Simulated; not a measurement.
Consider PbSe (Clausthalite, Fm-3m), space group Fm-3m.

Symmetry: Fm-3m, No. 225, cubic system. The conventional cell has a = 6.219 Å, b = 6.219 Å, c = 6.219 Å, α = 90.00°, β = 90.00°, γ = 90.00°. Pb has 6 Se at 3.11 Å nearest. Nearest to Se lie 6 Pb at 3.11 Å. Farther neighbours and most contacts between anions are not listed.

```xyz
2
Lattice="0.0000 3.1093 3.1093 3.1093 0.0000 3.1093 3.1093 3.1093 0.0000" Properties=species:S:1:pos:R:3 pbc="T T T"
Pb    0.0000    0.0000    0.0000
Se    3.1093    3.1093    3.1093
```

Computed with an electronic-structure code: DFT PBE, scalar-relativistic, plane waves, norm-conserving pseudopotentials. Settings: cutoff 1170.09 eV, 16×16×16 k-mesh, fixed occupations, PAW set nc. With the field response the log warns that the k mesh is coarse for the force constants too, so the frequencies may not be converged. Spin-orbit coupling is left out, which can matter for the heavy elements here.

Without the LO-TO term. Patterns of degenerate modes are one choice out of their space.

In doubt: the program warns that the response may not be converged on this k-mesh, which bears on the force constants and all frequencies.

What does the calculation give for the vibrational modes at Γ?

2 atoms give 6 modes, of which three are translations at zero and 3 are optical. In the optical mode the centre of mass rests, so Se takes the share M(Pb)/(M(Se) + M(Pb)) = 72 % of the kinetic energy. The highest mode in this list at Γ lies at 31.6 cm⁻¹.

Without the LO-TO term. Modes at Γ, with each element's share of the kinetic energy:

| mode | frequency (cm⁻¹) | symmetry | Pb % | Se % |
| --- | --- | --- | --- | --- |
| 1 | 0.0 | acoustic | 72 | 28 |
| 2 | 0.0 | acoustic | 72 | 28 |
| 3 | 0.0 | acoustic | 72 | 28 |
| 4 | 31.6 | T1u | 28 | 72 |
| 5 | 31.6 | T1u | 28 | 72 |
| 6 | 31.6 | T1u | 28 | 72 |

Displacements in mode 6 (31.6 cm⁻¹), the largest set to 1:
```
Pb1  0.00  0.00 -0.38
Se2  0.00  0.00  1.00
```

The run (DFPT phonons and Raman tensors, PBE, PbSe, 2 atoms, k-mesh 16×16×16, cutoff 1170.1 eV) took 15 min on 4 threads of Intel Xeon Platinum 8488C (Sapphire Rapids), shared host.

[Logs are printed without paths, hosts, clocks, repeated set-up lines and the standing remarks that a program may print on its own settings, such as how far it seeks lower states.]

[Hosts, paths, dates, database ids (printed as entryN), source tags and the programs' standing remarks are cut or masked in the printed files.]
